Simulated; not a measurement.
```xyz
4
Lattice="3.486 0.000 0.000 0.000 3.601 0.000 0.000 0.000 18.310" Properties=species:S:1:pos:R:3 subject="VCl2O (model structure) sheet: optical absorption" method="DFT, PBE, plane-wave PAW, default files, scalar-relativistic, independent-particle optical response without local fields (and 2 further levels or steps)" program="unnamed code" settings_of_one_run="response mesh 18×18×1, line width 0.15 eV, carrier damping 0.1 eV, cutoff 420 eV, Fermi-Dirac occupations, smearing width 0.05 eV, geometry relaxed, collinear spin, starting moments 2 0 0 0 μB" cost="3 runs, 2.8 min in all on 4 threads of Intel Xeon Platinum 8488C (Sapphire Rapids), shared host (the runs of this entry)" notes="The run is spin-polarised, with a total moment of 1.00 μB a cell (absolute 1.31). Values taken over the cell’s volume include its vacuum. The program’s warnings: optics band completion, optics on partly filled bands and stability check not made. Bands touch or overlap by little at this level, so the carriers are few and their weight hangs on smearing, mesh and functional. The Fermi-Dirac width of 0.05 eV acts as an electron temperature of 580 K in the carriers’ term. The carriers’ damping of 0.1 eV is typed, not computed; it shapes the response at the lowest energies. The magnetic state comes from one start and need not be the lowest." gap_on_the_path="0 eV" strongest_absorbance_peak="4.62 eV" peak_absorbance="14.7 %"
V     0.000    1.801    9.155
Cl    1.743    1.801    7.502
Cl    1.743    1.801   10.808
O     0.000    0.000    9.155
```

[Logs are printed without paths, hosts, clocks, repeated set-up lines and the standing remarks that a program may print on its own settings, such as how far it seeks lower states.]

[Hosts, paths, dates, database ids (printed as entryN), source tags and the programs' standing remarks are cut or masked in the printed files.]
